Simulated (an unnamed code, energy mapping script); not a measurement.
## MnHO2 monolayer: energy mapping under PBE+U with a computed U

Aim: the exchange couplings of MnHO2 monolayer from the energies of a few collinear orders, and the ordering temperature that they give.

Calculated with the unnamed code; PBE with U on Mn d by linear response, ortho-atomic projectors; plane waves, U on orthogonalised atomic orbitals unless named otherwise, collinear spin, no spin–orbit coupling.

**1. The structure**

The cell holds 4 atoms: 1 Mn, 2 O and 1 H. Cell: a = 3.177 Å, b = 2.888 Å, c = 18.055 Å, α = 90.0°, β = 90.0°, γ = 117.0°. It derives from MnHO2. one layer cut from the bulk crystal, unrelaxed, 15 A of vacuum. Vacuum lies along c.

The cell comes from a database of computed structures, and need not be the one that the compound takes in experiment.

With a computed U no number in the result is fitted to experiment, though U carries the errors of its own one-shot run.

**2. The Hubbard U from the response of the shell**

A small shift of the shell's potential moves charge, once with all else frozen (χ₀) and once with the crystal screening it (χ); U is the difference of their inverses, taken as matrices. The response is summed over a mesh of wavevectors, so that a shifted site feels less of its own images.

File input.yaml:

```yaml
crystal:
  lattice:
    - [3.17684992, 5.8e-08, 0.0]
    - [-2.62564784, 5.145010082, 0.0]
    - [0.0, 0.0, 18.054585]
  atoms:
    - { symbol: Mn, position: [0.053683, 0.0134205, 0.531876], spin: 4.5 }
    - { symbol: Mn, position: [0.053683, 0.5134205, 0.531876], spin: -4.5 }
    - { symbol: O, position: [0.779624, 0.19490575, 0.472568] }
    - { symbol: O, position: [0.779624, 0.69490575, 0.472568] }
    - { symbol: O, position: [0.336483, 0.3341205, 0.584593] }
    - { symbol: O, position: [0.336483, 0.8341205, 0.584593] }
    - { symbol: H, position: [0.806098, 0.20152425, 0.415407] }
    - { symbol: H, position: [0.806098, 0.70152425, 0.415407] }
magnetization:
  spin_polarized: true
kpoints:
  mp_grid: { grid: [8, 4, 1] }
hamiltonian:
  xc: pbe
  hubbard:
    sites: [{ species: Mn, l: d, u_eff: linear-response }]
    projectors: ortho-atomic
    lr: { qmesh: [2, 1, 1], qmesh_shift: [0.5, 0.5, 0.0] }
scf:
  occupations: { method: fermi_dirac, width: 0.05 }
output:
  eigenvalues: true
```

Started as:

```
$ dft run input.yaml --threads 4 --pin off --max-ram 8192MiB --backend cpu --events-out ev --progress --plain --runs-dir out
```

Numbers of over 12 decimals in the logs are rounded to 6 here.

What it wrote:

```text
Engine: dft, aarch64-unknown-linux-gnu
Pseudopotentials: kind: paw
Pseudopotential: Mn, paw, valence charge 15, recommended cutoff 420 eV (normal), Mn.paw
Pseudopotential: O, paw, valence charge 6, recommended cutoff 420 eV (normal), O.paw
Pseudopotential: H, paw, valence charge 1, recommended cutoff 420 eV (normal), H.paw
Functional definition: PBE
  parameter kappa = 0.804
  parameter beta = 0.066725
  exchange = pbe_x(kappa = kappa, mu = beta*pi^2/3)
  correlation = pbe_c(beta = beta)
davidson cushion auto → off  (block headroom 13 ≥ Hubbard manifold empty extent 5; pin scf.eigensolver.cushion to override)
LR-U cycle 1: input U_eff = [0.000, 0.000] eV
Crystal: 8 atoms, lattice volume = 295.101 Å³
Basis set: ecut = 420 eV, 5785 PW (Γ)
Bands: 41, of which v1, the nominal top of the filled ones, is band 28 counted from 1 (27 counted from 0)
Symmetry: 1 space group operations
Space group: P1 (ITA 1), of the structure as read, at distance tolerance 6.7e-5 Å
Magnetic group: BNS 1.3 (UNI 3), of the structure as read, at distance tolerance 6.7e-5 Å
k-points: 18 of 32 (time reversal used)
Non-local potential: Mn, projectors of the file, l = 0: 3, l = 1: 2, l = 2: 3, l = 3: 1
Non-local potential: O, projectors of the file, l = 0: 2, l = 1: 2, l = 2: 1
Non-local potential: H, projectors of the file, l = 0: 2, l = 1: 1
PAW form: soft (Blöchl's): semilocal exchange-correlation on the pseudo side does not see the compensation charge
PAW one-centre angular grid: Mn, 590 points (default); XC on 64 Gauss nodes
PAW one-centre angular grid: O, 110 points (default); XC on 64 Gauss nodes
PAW one-centre angular grid: H, 110 points (default); XC on 64 Gauss nodes
Initial density: superposition of atomic densities (neutral atoms: chi_scale 0, normalization atom)
Starting moments: Σ|m| = 9 μB on 2 of 8 sites
Starting magnetic order: antiferromagnet; a translation exchanges its spin sublattices: spin-degenerate at every k-point
Initial wavefunctions: pseudopotential atomic-orbital guess
Functional: x = pbe(κ = 0.804, μ = 0.219515), c = pbe(β = 0.066725)
iter 1 solved again at ethr=4.84e-2 eV; its pass at ethr=1.00e-1 eV (dr2=2.71e1 eV) is discarded
SCF iter   1: F=—  HF=-10104.056295 eV  |F-HF|=—  |Δ(HF+E_count)|=         —  Δρ=4.91e-2 (↑4.91e-2 ↓4.91e-2)  dr2=2.70e1  dr2_m=1.28e0  M=0.000 μB ∫|m|=7.919 μB  β_m=0.30  ethr=4.84e-2  ⟨swp⟩=2.2  Hψ=3864  notcnv=0
preconditioner: auto → Resta (q_TF=auto, 2.068 Å⁻¹)  ε∞=2.0  [insulator: Δε(μ)=0.968 eV  Ē_g=13.582 eV  σ=0.050 eV  W_gap=1.00  n_scr=34 (ndim 8)  ℏωp=13.7 eV  f_vac=0.685  D(μ)=0.00/eV (n_scr^D=0)  ε∞_Penn≈2.0  vacuum switching on, ρ_ref=1.3e-2 e/Å³]
spin=Collinear: Resta preconditioning applied to the charge; magnetization (m = ρ↑ − ρ↓) channel mixes plain (no charge-response kernel on spin).
SCF iter   2: F=—  HF=-10099.124112 eV  |F-HF|=—  |Δ(HF+E_count)|=    4.93e0  Δρ=2.72e-2 (↑2.72e-2 ↓2.72e-2)  dr2=5.26e0  dr2_m=7.34e-1  M=0.000 μB ∫|m|=7.526 μB  β_m=0.30  ethr=4.82e-2  ⟨swp⟩=4.9  Hψ=1670  notcnv=0  defer=29
SCF iter   3: F=—  HF=-10098.795516 eV  |F-HF|=—  |Δ(HF+E_count)|=   3.29e-1  Δρ=1.67e-2 (↑1.67e-2 ↓1.67e-2)  dr2=1.82e0  dr2_m=3.70e-1  M=0.000 μB ∫|m|=7.728 μB  β_m=0.30  ethr=9.40e-3  ⟨swp⟩=4.8  Hψ=1883  notcnv=0  defer=42
SCF iter   4: F=—  HF=-10098.657201 eV  |F-HF|=—  |Δ(HF+E_count)|=   1.38e-1  Δρ=1.22e-2 (↑1.22e-2 ↓1.22e-2)  dr2=3.13e-1  dr2_m=2.54e-1  M=0.000 μB ∫|m|=7.589 μB  β_m=0.30  ethr=3.25e-3  ⟨swp⟩=5.7  Hψ=1765  notcnv=0  defer=21
SCF iter   5: F=—  HF=-10098.695934 eV  |F-HF|=—  |Δ(HF+E_count)|=   3.87e-2  Δρ=7.42e-3 (↑7.42e-3 ↓7.42e-3)  dr2=6.12e-2  dr2_m=1.28e-1  M=0.000 μB ∫|m|=7.616 μB  β_m=1.00  ethr=5.60e-4  ⟨swp⟩=5.2  Hψ=1763  notcnv=0  defer=24
iter 6 solved again at ethr=5.86e-6 eV; its pass at ethr=1.09e-4 eV (dr2=3.28e-3 eV) is discarded
SCF iter   6: F=—  HF=-10098.769848 eV  |F-HF|=—  |Δ(HF+E_count)|=   7.39e-2  Δρ=9.63e-4 (↑9.63e-4 ↓9.63e-4)  dr2=3.24e-3  dr2_m=1.32e-3  M=0.000 μB ∫|m|=7.591 μB  β_m=0.30  ethr=5.86e-6  ⟨swp⟩=3.5  Hψ=3524  notcnv=0  defer=10
SCF iter   7: F=—  HF=-10098.775674 eV  |F-HF|=—  |Δ(HF+E_count)|=   5.83e-3  Δρ=7.85e-4 (↑7.85e-4 ↓7.85e-4)  dr2=8.14e-4  dr2_m=1.47e-3  M=0.000 μB ∫|m|=7.576 μB  β_m=0.30  ethr=5.78e-6  ⟨swp⟩=4.2  Hψ=1567  notcnv=0  defer=13
Mixer restart at iter 7: flushing history
spin-set hold released at iteration 7 (site moments contracting): the magnetisation degrees of freedom join the quasi-Newton model from the next iteration; the mixer history was flushed
[...]
SCF 1 converged in 18 iterations: F = -10098.784905 eV  dr2 = 6.05e-12
[...]
LR-U reference ψ shed before the perturbed-orbit SCFs — 0.13 GiB of wavefunction and exchange-operator storage released
NSCF: frozen V_eff on 18 k-points
NSCF: frozen V_eff on 64 k-points
DFPT response loops at q = (0.25, -0.5, 0) (fractional): preconditioner auto → none (partly filled bands, converged f_vac=0.715); β = 0.30; Broyden in place of MSR1
LR-U cycle 1: largest |computed − input| of the U and V asked for = 5.3228 eV
LR-U result after 1 cycle(s), on the 2×1×1 q mesh at shift [0.5, 0.5, 0]:
  orbit [0]: n₀ = 5.3016, χ₀ = -0.4176 eV⁻¹, χ = -0.1295 eV⁻¹, U = 5.323 eV, projected Ū = 5.323 eV over the magnetic orbit of site 0 (written back: yes)
  orbit [1]: n₀ = 5.3016, χ₀ = -0.4176 eV⁻¹, χ = -0.1295 eV⁻¹, U = 5.323 eV, projected Ū = 5.323 eV over the magnetic orbit of site 0 (written back: yes)
  q = [0.2500, -0.5000, 0.0000], weight 1.0000: sites [0] shifted on 32 pairs of k-points with 41 bands, 9 passes, the loops' stops and last bands leave some 5.4e-5 eV⁻¹ in χ
[...]
spin=Collinear: Resta preconditioning applied to the charge; magnetization (m = ρ↑ − ρ↓) channel mixes plain (no charge-response kernel on spin).
[...]
spin-set hold released at iteration 15 (site moments contracting): the magnetisation degrees of freedom join the quasi-Newton model from the next iteration; the mixer history was flushed
[...]
SCF 2 converged in 22 iterations: F = -10094.016825 eV  dr2 = 6.32e-9
SCF converged after 22 iterations
an eigenvalue changed by more than its tolerance at an iteration that met the thresholds in force, so the SCF went on 1 time: the last check found none over its tolerance
Magnetization: 0.0000 μB (28.0000 up, 28.0000 down)
Absolute magnetization: 8.5850 μB (∫|ρ↑−ρ↓|, with the PAW one-centre terms)
Spin contamination: 4.2045 ħ² per cell (⟨S²⟩ above its minimum at these occupations)
Per-site moments (μB) at R_I (Å): [(3.397371, 0.786090), (-3.397371, 0.786090), (0.011723, 0.426828), (-0.011723, 0.426828), (-0.043367, 0.786090), (0.043367, 0.786090), (0.00112706, 0.426828), (-0.00112706, 0.426828)]
Free energy (F): -10094.016825 eV
Harris-Foulkes:  -10094.016825 eV  (|F-HF|=8.93e-10)
Internal energy: -10094.016795 eV  (E = F + TS)
E sigma→0 (E₀):  -10094.016810 eV
Entropy (-TS):   -0.000030 eV (-0.004 meV/atom)
Fermi energy:    -1.157584 eV
--- Per-component energies (eV) ---
  E_band       = -1272.216005
  E_kinetic    = 1320.768313
  E_local      = -41989.875250  (includes V_loc(G=0)·N_el)
  E_nonlocal   = 688.163315
  E_hartree    = 20076.021754
  E_xc         = -535.100207
  E_vxc        = -683.494990  (∫ρ·V_xc dr)
  E_hubbard    = 4.089878  (on-site DFT+U / exact-exchange correction)
  E_vhub       = -19.208970  (the Hubbard potential's part of the band-sum identity)
  E_paw        = -3235.039128  (= ΣΔE_a)
  E_vpaw       = -740.611796  (= ΣTr[D̂ρ^β])
  E_aug_tail   = 0.007412  (compensation charges beyond the density's cutoff)
  E_ewald      = 13576.947116
  E_smearing   = -0.000030  (= −TS)
  E_closure    = 0.000000  (closes the sum)
  Σ components = -10094.016825   (vs F -10094.016825, Δ=0.00e0)
--- Band table (eV; the first three rows and the last of 36) ---
  k-point 0 ↑: bands = [... 24 lower, -3.3959, -3.0636, -2.7877, -1.5804, -0.7762, 0.2253, 2.0961, 2.3819, ... 9 higher]
  k-point 1 ↑: bands = [... 24 lower, -3.3484, -2.8805, -2.6896, -1.6169, -0.4901, 0.0015, 1.7896, 2.2870, ... 9 higher]
  k-point 2 ↑: bands = [... 24 lower, -3.2470, -2.7641, -2.4870, -1.7330, -0.4273, 0.3368, 0.7306, 2.2834, ... 9 higher]
  k-point 17 ↓: bands = [... 24 lower, -3.7118, -3.1147, -2.6597, -2.1331, -0.4062, 1.9359, 2.2506, 2.5733, ... 9 higher]
Occupation matrices written to <dir>
```

The job ended after 83 s (4 threads of Arm Neoverse V1, shared host; peak memory 1.8 GiB).

In the SCF lines HF is the Harris–Foulkes energy and dr2 the Hartree energy of the density residual, in eV; the loop may stop once dr2 is under the threshold and the program's other checks hold. Hψ counts applications of the Hamiltonian.

The response of each shell:

| site | electrons | χ₀ (1/eV) | χ (1/eV) | U (eV) |
| --- | --- | --- | --- | --- |
| Mn1 | 5.302 | -0.4176 | -0.1295 | 5.32 |
| Mn2 | 5.302 | -0.4176 | -0.1295 | 5.32 |

For Mn1 the on-site elements alone give 1/χ₀ − 1/χ = 5.33 eV, the inverses of the full matrices 5.32 eV, and the program reports 5.32 eV. The state, moments and gap printed next belong to the closing SCF at this U.

The mean over each element's sites is typed into the runs below, where the first set of runs used U = 4 eV on Mn d, ortho-atomic projectors.

**3. A run to fix the orbital filling**

A corrected shell can settle in several orbital fillings. One parallel run, with an occupation width a fifth wider than the orders use, therefore is to supply the occupation matrices. All orders start from them.

File input.yaml:

```yaml
crystal:
  lattice:
    - [3.17684992, 5.8e-08, 0.0]
    - [-1.31282392, 2.572505041, 0.0]
    - [0.0, 0.0, 18.054585]
  atoms:
    - { symbol: Mn, position: [0.053683, 0.026841, 0.531876], spin: 4.5 }
    - { symbol: O, position: [0.779624, 0.3898115, 0.472568] }
    - { symbol: O, position: [0.336483, 0.668241, 0.584593] }
    - { symbol: H, position: [0.806098, 0.4030485, 0.415407] }
magnetization:
  spin_polarized: true
kpoints:
  mp_grid: { grid: [10, 10, 1] }
hamiltonian:
  xc: pbe
  hubbard:
    sites: [{ species: Mn, l: d, u_eff: 5.32 }]
    projectors: ortho-atomic
scf:
  occupations: { method: fermi_dirac, width: 0.06 }
output:
  eigenvalues: true
```

What it wrote:

```text
[...]
Crystal: 4 atoms, lattice volume = 147.550 Å³
Basis set: ecut = 420 eV, 2909 PW (Γ)
Bands: 21, of which v1, the nominal top of the filled ones, is band 14 counted from 1 (13 counted from 0)
Symmetry: 2 space group operations
[...]
k-points: 31 of 100 (time reversal used)
[...]
Starting moments: Σ|m| = 4.5 μB on 1 of 4 sites
[...]
SCF iter   1: F=—  HF=-5049.484089 eV  |F-HF|=—  |Δ(HF+E_count)|=         —  Δρ=4.75e-2 (↑4.47e-2 ↓4.75e-2)  dr2=1.32e1  dr2_m=3.44e-1  M=4.000 μB ∫|m|=4.411 μB  β_m=0.30  ethr=3.10e-3  ⟨swp⟩=7.1  Hψ=7023  notcnv=0
[...]
SCF iter  15: F=-5047.028411 eV  HF=-5047.028411 eV  |F-HF|=1.51e-8  |Δ(HF+E_count)|=   6.38e-8  Δρ=3.91e-6 (↑3.91e-6 ↓2.37e-6)  dr2=2.24e-8  dr2_m=7.10e-9  M=3.999 μB ∫|m|=4.396 μB  ethr=1.33e-10  ⟨swp⟩=1.0  Hψ=3684  notcnv=0
SCF 1 converged in 15 iterations: F = -5047.028411 eV  dr2 = 2.24e-8
[...]
SCF converged after 15 iterations
Magnetization: 3.9989 μB (15.9994 up, 12.0006 down)
Absolute magnetization: 4.4034 μB (∫|ρ↑−ρ↓|, with the PAW one-centre terms)
[...]
Per-site moments (μB) at R_I (Å): [(3.451233, 0.786090), (0.00444282, 0.426828), (-0.133938, 0.786090), (0.00530711, 0.426828)]
Free energy (F): -5047.028411 eV
[...]
Internal energy: -5047.027305 eV  (E = F + TS)
E sigma→0 (E₀):  -5047.027858 eV
Entropy (-TS):   -0.001106 eV (-0.277 meV/atom)
Fermi energy:    -0.869573 eV
[...]
--- Band table (eV; the first three rows and the last of 62) ---
  k-point 0 ↑: bands = [... 10 lower, -6.4617, -6.4251, -4.1366, -3.7269, -2.6446, -0.9777, -0.7426, 0.7460, ... 3 higher]
  k-point 1 ↑: bands = [... 10 lower, -6.5937, -6.4408, -4.2213, -3.8487, -2.5086, -1.1104, -0.5483, 0.4922, ... 3 higher]
  k-point 2 ↑: bands = [... 10 lower, -6.8597, -6.4286, -4.4577, -3.8666, -2.4472, -1.4461, -0.3210, 0.4034, ... 3 higher]
  k-point 30 ↓: bands = [... 10 lower, -3.9067, -3.2611, 1.9492, 2.4608, 3.0484, 3.1624, 3.5588, 3.5679, ... 3 higher]
Occupation matrices written to <dir>
```

Run time: 8.9 s. Hardware: 4 threads; peak memory 0.49 GiB; 34 s of CPU time.

This step gave:

* final state: ferromagnetic
* electrons in the corrected shells: 5.137 e
* largest moment: 3.451 μB

**4. Order 1: parallel, cell A of 8 atoms**

The parallel order is the zero of energy for this cell and mesh.

File input.yaml:

```yaml
crystal:
  lattice:
    - [3.17684992, 5.8e-08, 0.0]
    - [-2.62564784, 5.145010082, 0.0]
    - [0.0, 0.0, 18.054585]
  atoms:
    - { symbol: Mn, position: [0.053683, 0.0134205, 0.531876], spin: 4.5 }
    - { symbol: Mn, position: [0.053683, 0.5134205, 0.531876], spin: 4.5 }
    - { symbol: O, position: [0.779624, 0.19490575, 0.472568] }
    - { symbol: O, position: [0.779624, 0.69490575, 0.472568] }
    - { symbol: O, position: [0.336483, 0.3341205, 0.584593] }
    - { symbol: O, position: [0.336483, 0.8341205, 0.584593] }
    - { symbol: H, position: [0.806098, 0.20152425, 0.415407] }
    - { symbol: H, position: [0.806098, 0.70152425, 0.415407] }
magnetization:
  spin_polarized: true
kpoints:
  mp_grid: { grid: [9, 5, 1] }
hamiltonian:
  xc: pbe
  hubbard:
    sites:
      - { species: Mn, l: d, u_eff: 5.32 }
      - { site: 0, l: d, u_eff: 5.32, starting_ns: [{ spin: up, occupation_matrix: mn1_major }, { spin: down, occupation_matrix: mn1_minor }] }
      - { site: 1, l: d, u_eff: 5.32, starting_ns: [{ spin: up, occupation_matrix: mn1_major }, { spin: down, occupation_matrix: mn1_minor }] }
    projectors: ortho-atomic
    occupation_matrices:
      mn1_major:
        matrix:
          - [0.996, -0.001, 0.0, -0.002, -0.002]
          - [-0.001, 0.938, 0.097, 0.067, -0.054]
          - [0.0, 0.097, 0.797, -0.138, 0.097]
          - [-0.002, 0.067, -0.138, 0.901, 0.065]
          - [-0.002, -0.054, 0.097, 0.065, 0.943]
      mn1_minor:
        matrix:
          - [0.058, -0.009, -0.004, 0.004, 0.006]
          - [-0.009, 0.106, -0.037, -0.018, 0.047]
          - [-0.004, -0.037, 0.16, 0.075, -0.037]
          - [0.004, -0.018, 0.075, 0.124, -0.014]
          - [0.006, 0.047, -0.037, -0.014, 0.115]
scf:
  occupations: { method: fermi_dirac, width: 0.05 }
output:
  eigenvalues: true
```

What it wrote:

```text
[...]
Crystal: 8 atoms, lattice volume = 295.101 Å³
Basis set: ecut = 420 eV, 5785 PW (Γ)
Bands: 41, of which v1, the nominal top of the filled ones, is band 28 counted from 1 (27 counted from 0)
Symmetry: 2 space group operations
[...]
k-points: 23 of 45 (time reversal used)
[...]
Starting moments: Σ|m| = 9 μB on 2 of 8 sites
[...]
SCF iter   1: F=—  HF=-10100.277676 eV  |F-HF|=—  |Δ(HF+E_count)|=         —  Δρ=5.35e-2 (↑5.35e-2 ↓4.64e-2)  dr2=2.97e1  dr2_m=9.51e-1  M=8.000 μB ∫|m|=8.380 μB  β_m=0.30  ethr=3.10e-3  ⟨swp⟩=8.0  Hψ=8694  notcnv=0  defer=18
[...]
SCF iter   9: F=—  HF=-10094.054491 eV  |F-HF|=—  |Δ(HF+E_count)|=   2.00e-3  Δρ=2.07e-4 (↑2.07e-4 ↓1.23e-4)  dr2=8.84e-5  dr2_m=6.55e-5  M=7.999 μB ∫|m|=8.809 μB  β_m=0.30  ethr=1.70e-7  ⟨swp⟩=2.0  Hψ=3154  notcnv=0  defer=139
[...]
spin-set hold released at iteration 9 (settled: charge residual and site-moment steps within their bounds): the magnetisation degrees of freedom join the quasi-Newton model from the next iteration; the mixer history was flushed
SCF iter  10: F=—  HF=-10094.055529 eV  |F-HF|=—  |Δ(HF+E_count)|=   1.04e-3  Δρ=1.54e-4 (↑1.54e-4 ↓1.38e-4)  dr2=8.13e-6  dr2_m=5.36e-5  M=7.999 μB ∫|m|=8.808 μB  β_m=0.65  ethr=1.58e-7  ⟨swp⟩=2.5  Hψ=3201  notcnv=0  defer=139
[...]
SCF iter  16: F=-10094.056720 eV  HF=-10094.056720 eV  |F-HF|=2.15e-9  |Δ(HF+E_count)|=   5.10e-7  Δρ=5.20e-6 (↑5.20e-6 ↓4.57e-6)  dr2=2.57e-8  dr2_m=5.83e-8  M=7.999 μB ∫|m|=8.792 μB  ethr=1.79e-10  ⟨swp⟩=15.2  Hψ=9220  notcnv=0
SCF 1 converged in 16 iterations: F = -10094.056720 eV  dr2 = 2.57e-8
[...]
SCF converged after 16 iterations
Magnetization: 7.9987 μB (31.9993 up, 24.0007 down)
Absolute magnetization: 8.8073 μB (∫|ρ↑−ρ↓|, with the PAW one-centre terms)
[...]
Per-site moments (μB) at R_I (Å): [(3.451304, 0.786090), (3.451304, 0.786090), (0.00445515, 0.426828), (0.00445515, 0.426828), (-0.133596, 0.786090), (-0.133596, 0.786090), (0.00530673, 0.426828), (0.00530673, 0.426828)]
Free energy (F): -10094.056720 eV
[...]
Internal energy: -10094.055577 eV  (E = F + TS)
E sigma→0 (E₀):  -10094.056148 eV
Entropy (-TS):   -0.001143 eV (-0.143 meV/atom)
Fermi energy:    -0.862739 eV
[...]
--- Specified on-site occupations, and those of the state reported ---
  electrons in the specified blocks: 10.2760 specified, 10.2747 found
  site 0 (l=d) ↑: largest change of an orbital's occupation 0.0011; electrons 4.5750 specified, 4.5746 found; spectral distance 0.0010
[...]
site 0 (l=d) ↓: largest change of an orbital's occupation 0.0009; electrons 0.5630 specified, 0.5627 found; spectral distance 0.0011
[...]
--- Band table (eV; the first three rows and the last of 46) ---
  k-point 0 ↑: bands = [... 24 lower, -5.2009, -4.7046, -4.1330, -3.7224, -3.4555, -2.6394, -1.6237, -0.9726, ... 9 higher]
  k-point 1 ↑: bands = [... 24 lower, -4.8509, -4.3817, -4.2174, -3.8444, -3.3338, -2.5033, -1.6315, -1.1051, ... 9 higher]
  k-point 2 ↑: bands = [... 24 lower, -4.5452, -4.4534, -4.0335, -3.8624, -2.8472, -2.4418, -1.6261, -1.4408, ... 9 higher]
  k-point 22 ↓: bands = [... 24 lower, 1.5747, 2.1999, 2.3129, 2.4526, 2.9836, 2.9877, 3.0708, 3.1024, ... 9 higher]
Occupation matrices written to <dir>
```

Run time: 23 s. Hardware: 4 threads; peak memory 0.87 GiB; 91 s of CPU time.

Spin moment in the sphere by atom:

| atom | spin moment in the sphere (μB) |
| --- | --- |
| Mn1 | 3.45 |
| Mn2 | 3.45 |
| O3 | 0.00 |
| O4 | 0.00 |
| O5 | -0.13 |
| O6 | -0.13 |
| H7 | 0.01 |
| H8 | 0.01 |

The run ends ferromagnetic.

[end of part 1 of 3]

[Logs and program files are shortened in this print: banners, set-up blocks, solver, clock and traceback lines can be left out without a mark of their own.]

[Logs are printed without paths, hosts, clocks, repeated set-up lines and the standing remarks that a program may print on its own settings, such as how far it seeks lower states.]

[Hosts, paths, dates, database ids (printed as entryN), source tags and the programs' standing remarks are cut or masked in the printed files.]

[Where a cell is said to come from a database of computed structures, the database is the Materials Project.]
